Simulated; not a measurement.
**MnCl2 (Scacchite): which magnetic order is lowest**

Does MnCl2 (Scacchite) prefer parallel or opposed moments?

Calculated with an electronic-structure code; PBEsol with U = 4 eV on Mn d; plane-wave spin-polarised DFT, collinear, default PAW files, self-consistent single point.

The database entry behind the starting cell has ideal inner coordinates that were not refined, so it need not match the best structure at ambient conditions.

## 1. Set-up

It takes space group R-3m (No. 166, trigonal). The conventional cell has a = 3.686 Å, b = 3.686 Å, c = 17.470 Å, α = 90.00°, β = 90.00°, γ = 120.00°. Nearest to Mn lie 6 Cl at 2.58 Å. Nearest to Cl lie 3 Mn at 2.58 Å. Farther neighbours and most contacts between anions are not listed.

## 2. Start 1: ferro +

The first start has every moment pointing the same way.

input.yaml

```yaml
crystal:
  lattice:
    - [1.843, 1.0640565461, 5.8233333333]
    - [-1.843, 1.0640565461, 5.8233333333]
    - [0.0, -2.1281130922, 5.8233333333]
  atoms:
    - { symbol: Mn, position: [0.0, 0.0, 0.0], spin: 4.5 }
    - { symbol: Cl, position: [0.25, 0.25, 0.25] }
    - { symbol: Cl, position: [0.75, 0.75, 0.75] }
magnetization:
  spin_polarized: true
kpoints:
  mp_grid: { grid: [8, 8, 8] }
hamiltonian:
  xc: pbesol
  hubbard: { sites: [{ species: Mn, l: d, u_eff: 4.0 }] }
scf:
  occupations: { method: fermi_dirac, width: 0.05 }
checkpoint:
  write: ground.run
  compress: false
  write_wavefunctions: false
  write_every: 100000
```

Started as:

```
$ dft run input.yaml --threads 2 --pin off --max-ram 5120MiB --backend cpu --events-out ev --progress --plain --runs-dir out
```

Numbers of over 12 decimals in the logs are rounded to 6 here.

What it wrote:

```text
basis.fft_grid_basis auto: the FFT boxes are laid along the combinations [[1, 0, -1], [0, 1, -1], [0, 0, 1]] of the cell's own vectors, 3.686, 3.686 and 6.200 Å long. The dense box has 25×25×45 points. Along the cell's own vectors, as sized, it would have 45×45×45, 3.24 times as many. Of the 12 symmetry operations that the crystal satisfies within crystal.symmetry.tolerance (time reversal apart; of a slab, those that [...]
Mn: projections on atomic orbitals take those of the free atom [Ne] 3s2 3p6 3d5 4s2, of charge +0.00 (hamiltonian.pseudopotentials.projection_atoms); the dataset's partial waves leave at most 9.0e-7 of an orbital's norm unspanned inside its sphere
Cl: projections on atomic orbitals take those of the free atom [Ne] 3s2 3p5, of charge +0.00 (hamiltonian.pseudopotentials.projection_atoms); the dataset's partial waves leave at most 2.1e-7 of an orbital's norm unspanned inside its sphere
Engine: dft, aarch64-unknown-linux-gnu
Pseudopotentials: kind: paw
Pseudopotential: Mn, paw, valence charge 15, recommended cutoff 420 eV (normal), Mn.paw
Pseudopotential: Cl, paw, valence charge 7, recommended cutoff 420 eV (normal), Cl.paw
Functional definition: PBEsol
  exchange = pbesol_x
  correlation = pbesol_c
Crystal: 3 atoms, lattice volume = 68.519 Å³
Basis set: ecut = 420 eV, 1333 PW (Γ), FFT grids on a1−a3, a2−a3, a3
Bands: 21, of which v1, the nominal top of the filled ones, is band 15 counted from 1 (14 counted from 0)
Symmetry: 12 space group operations
Space group: R-3m (ITA 166), of the structure as read, at distance tolerance 4.1e-5 Å
Magnetic group: BNS 166.97 (UNI 1327), of the structure as read, at distance tolerance 4.1e-5 Å
k-points: 65 of 512
Non-local potential: Mn, projectors of the file, l = 0: 3, l = 1: 2, l = 2: 3, l = 3: 1
Non-local potential: Cl, projectors of the file, l = 0: 2, l = 1: 2, l = 2: 2
PAW form: soft (Blöchl's): semilocal exchange-correlation on the pseudo side does not see the compensation charge
PAW frozen core: Mn, regenerated for the run's functional, and the local potential with it (the file was generated under x = pbe(κ = 0.804, μ = 0.219515), c = pbe(β = 0.066725))
PAW frozen core: Cl, regenerated for the run's functional, and the local potential with it (the file was generated under x = pbe(κ = 0.804, μ = 0.219515), c = pbe(β = 0.066725))
PAW one-centre angular grid: Mn, 590 points (default); XC on 64 Gauss nodes
PAW one-centre angular grid: Cl, 110 points (default); XC on 64 Gauss nodes
Initial density: superposition of atomic densities (chi_scale 0.1, normalization cell, long waves kept (reshape's long-wave potential 0.22 eV rms))
Starting moments: Σ|m| = 4.5 μB on 1 of 3 sites
Initial wavefunctions: pseudopotential atomic-orbital guess
Functional: x = pbesol(κ = 0.804, μ = 0.123457), c = pbesol(β = 0.046)
SCF iter   1: F=—  HF=-6000.008591 eV  |F-HF|=—  |Δ(HF+E_count)|=         —  Δρ=3.45e-1 (↑9.78e-2 ↓3.45e-1)  dr2=1.76e2  dr2_m=1.16e1  M=0.973 μB ∫|m|=1.436 μB  β_m=0.30  ethr=3.10e-3  ⟨swp⟩=5.8  Hψ=12385  notcnv=0
preconditioner: auto → Kerker (q_TF=auto, 2.364 Å⁻¹)  [metal: Δε(μ)=0.004 eV  Ē_g=10.490 eV  σ=0.050 eV  W_gap=0.02  n_scr=16 (ndim 8)  ℏωp=20.6 eV  f_vac=0.043  D(μ)=5.74/eV (n_scr^D=60)]
spin=Collinear: Kerker preconditioning applied to the charge; magnetization (m = ρ↑ − ρ↓) channel mixes plain (no charge-response kernel on spin).
SCF iter   2: F=—  HF=-5993.372084 eV  |F-HF|=—  |Δ(HF+E_count)|=    6.64e0  Δρ=9.11e-2 (↑4.59e-2 ↓9.11e-2)  dr2=5.63e0  dr2_m=1.15e0  M=5.000 μB ∫|m|=5.000 μB  β_m=1.00  ethr=3.10e-3  ⟨swp⟩=4.0  Hψ=8275  notcnv=0  defer=82
preconditioner: auto → none  [insulator: Δε(μ)=2.242 eV  Ē_g=11.215 eV  σ=0.050 eV  W_gap=1.00  n_scr=16 (ndim 8)  ℏωp=20.6 eV  f_vac=0.023  D(μ)=0.00/eV (n_scr^D=0)  ε∞_Penn≈4.4]
SCF iter   3: F=—  HF=-5992.261017 eV  |F-HF|=—  |Δ(HF+E_count)|=    1.11e0  Δρ=3.88e-2 (↑2.49e-2 ↓3.88e-2)  dr2=2.02e0  dr2_m=4.07e-2  M=5.000 μB ∫|m|=5.000 μB  β_m=1.00  ethr=3.10e-3  ⟨swp⟩=3.2  Hψ=6808  notcnv=0  defer=153
SCF iter   4: F=—  HF=-5992.220227 eV  |F-HF|=—  |Δ(HF+E_count)|=   4.08e-2  Δρ=2.00e-2 (↑9.60e-3 ↓2.00e-2)  dr2=5.96e-1  dr2_m=2.46e-2  M=5.000 μB ∫|m|=5.000 μB  β_m=0.30  ethr=3.10e-3  ⟨swp⟩=2.3  Hψ=5959  notcnv=0  defer=172
Mixer restart at iter 4: flushing history
spin-set hold released at iteration 4 (site moments contracting): the magnetisation degrees of freedom join the quasi-Newton model from the next iteration; the mixer history was flushed
SCF iter   5: F=—  HF=-5992.368638 eV  |F-HF|=—  |Δ(HF+E_count)|=   1.48e-1  Δρ=9.97e-3 (↑8.59e-3 ↓9.97e-3)  dr2=2.10e-2  dr2_m=4.62e-2  M=5.000 μB ∫|m|=5.000 μB  β_m=0.41  ethr=2.06e-3  ⟨swp⟩=3.2  Hψ=4836  notcnv=0  defer=178
SCF iter   6: F=—  HF=-5992.610615 eV  |F-HF|=—  |Δ(HF+E_count)|=   2.42e-1  Δρ=6.86e-3 (↑3.60e-3 ↓6.86e-3)  dr2=2.15e-2  dr2_m=1.42e-2  M=5.000 μB ∫|m|=5.000 μB  β_m=0.54  ethr=7.25e-5  ⟨swp⟩=2.5  Hψ=5952  notcnv=0  defer=178
SCF iter   7: F=—  HF=-5992.697309 eV  |F-HF|=—  |Δ(HF+E_count)|=   8.67e-2  Δρ=1.16e-3 (↑7.24e-4 ↓1.16e-3)  dr2=3.62e-3  dr2_m=1.80e-4  M=5.000 μB ∫|m|=5.000 μB  β_m=0.52  ethr=7.25e-5  ⟨swp⟩=3.0  Hψ=5408  notcnv=0  defer=178
SCF iter   8: F=—  HF=-5992.696295 eV  |F-HF|=—  |Δ(HF+E_count)|=   1.01e-3  Δρ=4.65e-4 (↑3.56e-4 ↓4.65e-4)  dr2=4.34e-5  dr2_m=9.57e-5  M=5.000 μB ∫|m|=5.000 μB  β_m=0.64  ethr=1.25e-5  ⟨swp⟩=2.0  Hψ=3693  notcnv=0  defer=178
SCF iter   9: F=—  HF=-5992.696324 eV  |F-HF|=—  |Δ(HF+E_count)|=   2.95e-5  Δρ=9.12e-5 (↑4.65e-5 ↓9.12e-5)  dr2=5.04e-6  dr2_m=2.01e-6  M=5.000 μB ∫|m|=5.000 μB  β_m=0.61  ethr=1.50e-7  ⟨swp⟩=2.0  Hψ=4876  notcnv=0  defer=178
SCF iter  10: F=—  HF=-5992.696325 eV  |F-HF|=—  |Δ(HF+E_count)|=   4.78e-7  Δρ=3.23e-5 (↑3.23e-5 ↓2.07e-5)  dr2=1.29e-7  dr2_m=4.20e-7  M=5.000 μB ∫|m|=5.000 μB  β_m=0.71  ethr=1.74e-8  ⟨swp⟩=2.0  Hψ=4153  notcnv=0  defer=178
SCF iter  11: F=-5992.696325 eV  HF=-5992.696325 eV  |F-HF|=2.66e-8  |Δ(HF+E_count)|=   1.49e-7  Δρ=1.02e-5 (↑1.02e-5 ↓2.69e-6)  dr2=5.41e-8  dr2_m=1.88e-8  M=5.000 μB ∫|m|=5.000 μB  ethr=3.45e-10  ⟨swp⟩=2.3  Hψ=5193  notcnv=0
SCF 1 converged in 11 iterations: F = -5992.696325 eV  dr2 = 5.41e-8
  greatest PAW one-centre occupation: 1.003 electrons in one spin orbital (limit 2), on the Mn atom at site 0 (counted from 0), in its partial waves of l = 1
SCF converged after 11 iterations
Magnetization: 5.0000 μB (17.0000 up, 12.0000 down)
Absolute magnetization: 5.0000 μB (∫|ρ↑−ρ↓|, with the PAW one-centre terms)
Spin contamination: 0.0077 ħ² per cell (⟨S²⟩ above its minimum at these occupations)
Per-site moments (μB) at R_I (Å): [(4.512447, 1.063604), (0.059017, 1.063604), (0.059017, 1.063604)]
Free energy (F): -5992.696325 eV
Harris-Foulkes:  -5992.696325 eV  (|F-HF|=2.66e-8)
Internal energy: -5992.696325 eV  (E = F + TS)
E sigma→0 (E₀):  -5992.696325 eV
Fermi energy:    5.923218 eV
--- Per-component energies (eV) ---
  E_band       = -420.752373
  E_kinetic    = 617.149498
  E_local      = -3509.133476  (includes V_loc(G=0)·N_el)
  E_nonlocal   = 313.559321
  E_hartree    = 1426.081074
  E_xc         = -320.079614
  E_vxc        = -381.529702  (∫ρ·V_xc dr)
  E_hubbard    = 0.462231  (on-site DFT+U / exact-exchange correction)
  E_vhub       = -9.530587  (the Hubbard potential's part of the band-sum identity)
  E_paw        = -2561.564134  (= ΣΔE_a)
  E_vpaw       = -303.416818  (= ΣTr[D̂ρ^β])
  E_aug_tail   = 0.000176  (compensation charges beyond the density's cutoff)
  E_ewald      = -1959.497915
  E_core_change = 0.326515  (= ΣΔE_core)
  E_smearing   = -0.000000  (= −TS)
  E_closure    = -0.000000  (closes the sum)
  Σ components = -5992.696325   (vs F -5992.696325, Δ=0.00e0)
Occupation matrices written to <dir>
```

Elapsed: 7.2 s, on 2 threads of Arm Neoverse V1, shared host; peak memory 0.45 GiB.

Site moment by atom:

| atom | site moment (μB) |
| --- | --- |
| Mn1 | 4.51 |
| Cl2 | 0.06 |
| Cl3 | 0.06 |

The run ends ferromagnetic, with moments up to 4.51 μB.

## 3. Start 2: antiferro q=(0,1/2,1/2) +−

Wavevectors q are in fractions of the reciprocal vectors of the first cell as typed.

Opposed moments come next; the k mesh has the same density, so that energies compare.

To compare like with like, the orbital state of the lowest run so far is carried over.

The cell is doubled to 6 atoms to hold this order.

input.yaml

```yaml
crystal:
  lattice:
    - [1.843, 1.0640565461, 5.8233333333]
    - [-3.686, 2.1281130922, 11.6466666666]
    - [-1.843, -1.0640565461, 11.6466666666]
  atoms:
    - { symbol: Mn, position: [0.0, 0.0, 0.0], spin: 4.5 }
    - { symbol: Mn, position: [0.0, 0.5, 0.0], spin: -4.5 }
    - { symbol: Cl, position: [0.25, 0.0, 0.25] }
    - { symbol: Cl, position: [0.25, 0.5, 0.25] }
    - { symbol: Cl, position: [0.75, 0.0, 0.75] }
    - { symbol: Cl, position: [0.75, 0.5, 0.75] }
magnetization:
  spin_polarized: true
kpoints:
  mp_grid: { grid: [8, 4, 8] }
hamiltonian:
  xc: pbesol
  hubbard:
    occupation_matrices:
      a0_more:
        matrix:
          - [0.998, 0.0, 0.0, 0.0, 0.0]
          - [0.0, 0.9972, 0.0, 0.0, 0.0005]
          - [0.0, 0.0, 0.9972, 0.0005, 0.0]
          - [0.0, 0.0, 0.0005, 0.9977, 0.0]
          - [0.0, 0.0005, 0.0, 0.0, 0.9977]
      a0_less:
        matrix:
          - [0.0188, 0.0, 0.0, 0.0, 0.0]
          - [0.0, 0.0638, 0.0, 0.0, -0.0338]
          - [0.0, 0.0, 0.0638, -0.0338, 0.0]
          - [0.0, 0.0, -0.0338, 0.0458, 0.0]
          - [0.0, -0.0338, 0.0, 0.0, 0.0458]
    sites:
      - { site: 0, l: d, u_eff: 4.0, starting_ns: [{ spin: up, occupation_matrix: a0_more }, { spin: down, occupation_matrix: a0_less }] }
      - { site: 1, l: d, u_eff: 4.0, starting_ns: [{ spin: up, occupation_matrix: a0_less }, { spin: down, occupation_matrix: a0_more }] }
scf:
  occupations: { method: fermi_dirac, width: 0.05 }
  lower_state_search: "off"
checkpoint:
  write: ground.run
  compress: false
  write_wavefunctions: false
  write_every: 100000
```

What it wrote:

```text
[...]
Crystal: 6 atoms, lattice volume = 137.039 Å³
Basis set: ecut = 420 eV, 2679 PW (Γ)
Bands: 41, of which v1, the nominal top of the filled ones, is band 29 counted from 1 (28 counted from 0)
Symmetry: 4 space group operations
[...]
k-points: 86 of 256
[...]
Starting moments: Σ|m| = 9 μB on 2 of 6 sites
Starting magnetic order: antiferromagnet; a translation exchanges its spin sublattices: spin-degenerate at every k-point
[...]
SCF iter   1: F=—  HF=-11999.973385 eV  |F-HF|=—  |Δ(HF+E_count)|=         —  Δρ=2.45e-1 (↑2.45e-1 ↓2.45e-1)  dr2=3.34e2  dr2_m=2.12e1  M=0.000 μB ∫|m|=3.100 μB  β_m=0.30  ethr=3.10e-3  ⟨swp⟩=6.6  Hψ=14416  notcnv=0  defer=24
[...]
SCF iter   2: F=—  HF=-11987.593362 eV  |F-HF|=—  |Δ(HF+E_count)|=    1.24e1  Δρ=7.00e-2 (↑7.00e-2 ↓7.00e-2)  dr2=1.04e1  dr2_m=2.26e0  M=0.000 μB ∫|m|=9.632 μB  β_m=1.00  ethr=3.10e-3  ⟨swp⟩=4.0  Hψ=9607  notcnv=0  defer=223
[...]
spin=Collinear: Resta preconditioning applied to the charge; magnetization (m = ρ↑ − ρ↓) channel mixes plain (no charge-response kernel on spin).
SCF iter   3: F=—  HF=-11985.011971 eV  |F-HF|=—  |Δ(HF+E_count)|=    2.58e0  Δρ=3.07e-2 (↑3.07e-2 ↓3.07e-2)  dr2=3.34e0  dr2_m=8.08e-2  M=0.000 μB ∫|m|=9.793 μB  β_m=1.00  ethr=3.10e-3  ⟨swp⟩=3.7  Hψ=8052  notcnv=0  defer=375
[...]
SCF iter  11: F=-11985.395272 eV  HF=-11985.395272 eV  |F-HF|=1.82e-7  |Δ(HF+E_count)|=   1.78e-6  Δρ=3.45e-6 (↑3.45e-6 ↓3.45e-6)  dr2=7.49e-8  dr2_m=2.11e-9  M=0.000 μB ∫|m|=9.795 μB  ethr=1.72e-10  ⟨swp⟩=10.1  Hψ=16472  notcnv=0
SCF 1 converged in 11 iterations: F = -11985.395272 eV  dr2 = 7.49e-8
[...]
SCF converged after 11 iterations
Magnetization: 0.0000 μB (29.0000 up, 29.0000 down)
Absolute magnetization: 9.7961 μB (∫|ρ↑−ρ↓|, with the PAW one-centre terms)
[...]
Per-site moments (μB) at R_I (Å): [(4.506605, 1.063604), (-4.506605, 1.063604), (-0.019005, 1.063604), (0.019005, 1.063604), (-0.019005, 1.063604), (0.019005, 1.063604)]
Free energy (F): -11985.395272 eV
[...]
Internal energy: -11985.395272 eV  (E = F + TS)
E sigma→0 (E₀):  -11985.395272 eV
Fermi energy:    6.005214 eV
[...]
--- Specified on-site occupations, and those of the state reported ---
  electrons in the specified blocks: 10.4516 specified, 10.4561 found
  site 1 (l=d) ↑: largest change of an orbital's occupation 0.0017; electrons 0.2380 specified, 0.2395 found; spectral distance 0.0011
  site 0 (l=d) ↓: largest change of an orbital's occupation 0.0017; electrons 0.2380 specified, 0.2395 found; spectral distance 0.0011
[...]
Occupation matrices written to <dir>
```

Wall time 21 s (2 threads); peak memory 1.1 GiB.

Site moment by atom:

| atom | site moment (μB) |
| --- | --- |
| Mn1 | 4.51 |
| Mn2 | -4.51 |
| Cl3 | -0.02 |
| Cl4 | 0.02 |
| Cl5 | -0.02 |
| Cl6 | 0.02 |

The run ends antiferromagnetic, with moments up to 4.51 μB, 0.437 meV an atom below the first run in free energy.

## 4. Run 3 (antiferro q=(1/2,1/2,1/2) +−)

A self-consistent run from these starting moments shows which magnetic state they lead to.

The shells start from the occupation matrices of the lowest run so far, in the hope that the orders share one orbital state.

The cell is doubled to 6 atoms to hold this order.

This run holds the same structure in another cell (a 6.200 → 12.400 Å, b 12.400 → 11.839 Å, α 17.3 → 17.9°, β 30.4 → 17.3°, γ 34.6 → 17.3°).

input.yaml

```yaml
crystal:
  lattice:
    - [3.686, 2.1281130922, 11.6466666666]
    - [0.0, 2.1281130922, 11.6466666666]
    - [1.843, -1.0640565461, 11.6466666666]
  atoms:
    - { symbol: Mn, position: [0.0, 0.0, 0.0], spin: 4.5 }
    - { symbol: Mn, position: [0.5, 0.0, 0.0], spin: -4.5 }
    - { symbol: Cl, position: [0.875, 0.25, 0.25] }
    - { symbol: Cl, position: [0.375, 0.25, 0.25] }
    - { symbol: Cl, position: [0.625, 0.75, 0.75] }
    - { symbol: Cl, position: [0.125, 0.75, 0.75] }
magnetization:
  spin_polarized: true
kpoints:
  mp_grid: { grid: [4, 8, 8] }
hamiltonian:
  xc: pbesol
  hubbard:
    occupation_matrices:
      a0_more:
        matrix:
          - [0.998, 0.0001, 0.0, 0.0, 0.0]
          - [0.0001, 0.997, 0.0001, 0.0, 0.0005]
          - [0.0, 0.0001, 0.9969, 0.0005, 0.0]
          - [0.0, 0.0, 0.0005, 0.9978, 0.0]
          - [0.0, 0.0005, 0.0, 0.0, 0.9977]
      a0_less:
        matrix:
          - [0.0193, -0.0004, -0.0002, 0.0001, 0.0001]
          - [-0.0004, 0.0644, -0.0007, 0.0001, -0.0335]
          - [-0.0002, -0.0007, 0.0651, -0.0336, 0.0001]
          - [0.0001, 0.0001, -0.0336, 0.0454, 0.0]
          - [0.0001, -0.0335, 0.0001, 0.0, 0.0454]
    sites:
      - { site: 0, l: d, u_eff: 4.0, starting_ns: [{ spin: up, occupation_matrix: a0_more }, { spin: down, occupation_matrix: a0_less }] }
      - { site: 1, l: d, u_eff: 4.0, starting_ns: [{ spin: up, occupation_matrix: a0_less }, { spin: down, occupation_matrix: a0_more }] }
scf:
  occupations: { method: fermi_dirac, width: 0.05 }
  lower_state_search: "off"
checkpoint:
  write: ground.run
  compress: false
  write_wavefunctions: false
  write_every: 100000
```

What it wrote:

```text
[...]
Free energy (F): -11985.394005 eV
[...]
Internal energy: -11985.394005 eV  (E = F + TS)
E sigma→0 (E₀):  -11985.394005 eV
Fermi energy:    5.919346 eV
[...]
--- Specified on-site occupations, and those of the state reported ---
  electrons in the specified blocks: 10.4540 specified, 10.4557 found
[...]
Occupation matrices written to <dir>
[key lines of the parts left out:]
SCF converged after 13 iterations
Magnetization: 0.0000 μB (29.0000 up, 29.0000 down)
```

Elapsed: 45 s, on 2 threads; peak memory 1.6 GiB.

Site moment by atom:

| atom | site moment (μB) |
| --- | --- |
| Mn1 | 4.51 |
| Mn2 | -4.51 |
| Cl3 | -0.06 |
| Cl4 | 0.06 |
| Cl5 | 0.06 |
| Cl6 | -0.06 |

The run ends antiferromagnetic, with moments up to 4.51 μB, 0.226 meV an atom below the first run in free energy.

## 5. Start 4: antiferro q=(0,0,1/2) +−

A self-consistent run from these starting moments shows which magnetic state they lead to.

To compare like with like, the orbital state of the lowest run so far is carried over.

This order needs a doubled cell of 6 atoms.

This run holds the same structure in another cell (a 12.400 → 6.200 Å, b 11.839 → 6.200 Å, c 11.839 → 12.400 Å, α 17.9 → 34.6°, β 17.3 → 34.6°, γ 17.3 → 34.6°).

input.yaml, the sections that differ from step 4:

```yaml
crystal:
  lattice:
    - [1.843, 1.0640565461, 5.8233333333]
    - [-1.843, 1.0640565461, 5.8233333333]
    - [0.0, -4.2562261844, 11.6466666666]
  atoms:
    - { symbol: Mn, position: [0.0, 0.0, 0.0], spin: 4.5 }
    - { symbol: Mn, position: [0.0, 0.0, 0.5], spin: -4.5 }
    - { symbol: Cl, position: [0.25, 0.25, 0.125] }
    - { symbol: Cl, position: [0.25, 0.25, 0.625] }
    - { symbol: Cl, position: [0.75, 0.75, 0.375] }
    - { symbol: Cl, position: [0.75, 0.75, 0.875] }
kpoints:
  mp_grid: { grid: [8, 8, 4] }
# magnetization, hamiltonian, scf, checkpoint: as in step 4
```

What it wrote:

```text
[...]
Crystal: 6 atoms, lattice volume = 137.039 Å³
Basis set: ecut = 420 eV, 2687 PW (Γ)
Bands: 41, of which v1, the nominal top of the filled ones, is band 29 counted from 1 (28 counted from 0)
Symmetry: 2 space group operations
k-points: 132 of 256
[...]
Starting moments: Σ|m| = 9 μB on 2 of 6 sites
[...]
Free energy (F): -11985.395943 eV
[...]
Internal energy: -11985.395943 eV  (E = F + TS)
E sigma→0 (E₀):  -11985.395943 eV
Fermi energy:    6.006683 eV
[...]
--- Specified on-site occupations, and those of the state reported ---
  electrons in the specified blocks: 10.4540 specified, 10.4565 found
[...]
Occupation matrices written to <dir>
[key lines of the parts left out:]
SCF converged after 12 iterations
Magnetization: 0.0000 μB (29.0000 up, 29.0000 down)
```

The job ended after 36 s (2 threads; peak memory 1.3 GiB; 67 s of CPU time).

The run ends antiferromagnetic, with moments up to 4.51 μB, 0.549 meV an atom below the first run in free energy.

(Continued in part 2 of 2.)

[Logs and program files are shortened in this print: banners, set-up blocks, solver, clock and traceback lines can be left out without a mark of their own.]

[Logs are printed without paths, hosts, clocks, repeated set-up lines and the standing remarks that a program may print on its own settings, such as how far it seeks lower states.]

[Hosts, paths, dates, database ids (printed as entryN), source tags and the programs' standing remarks are cut or masked in the printed files.]

[Where a cell is said to come from a database of computed structures, the database is the Materials Project.]
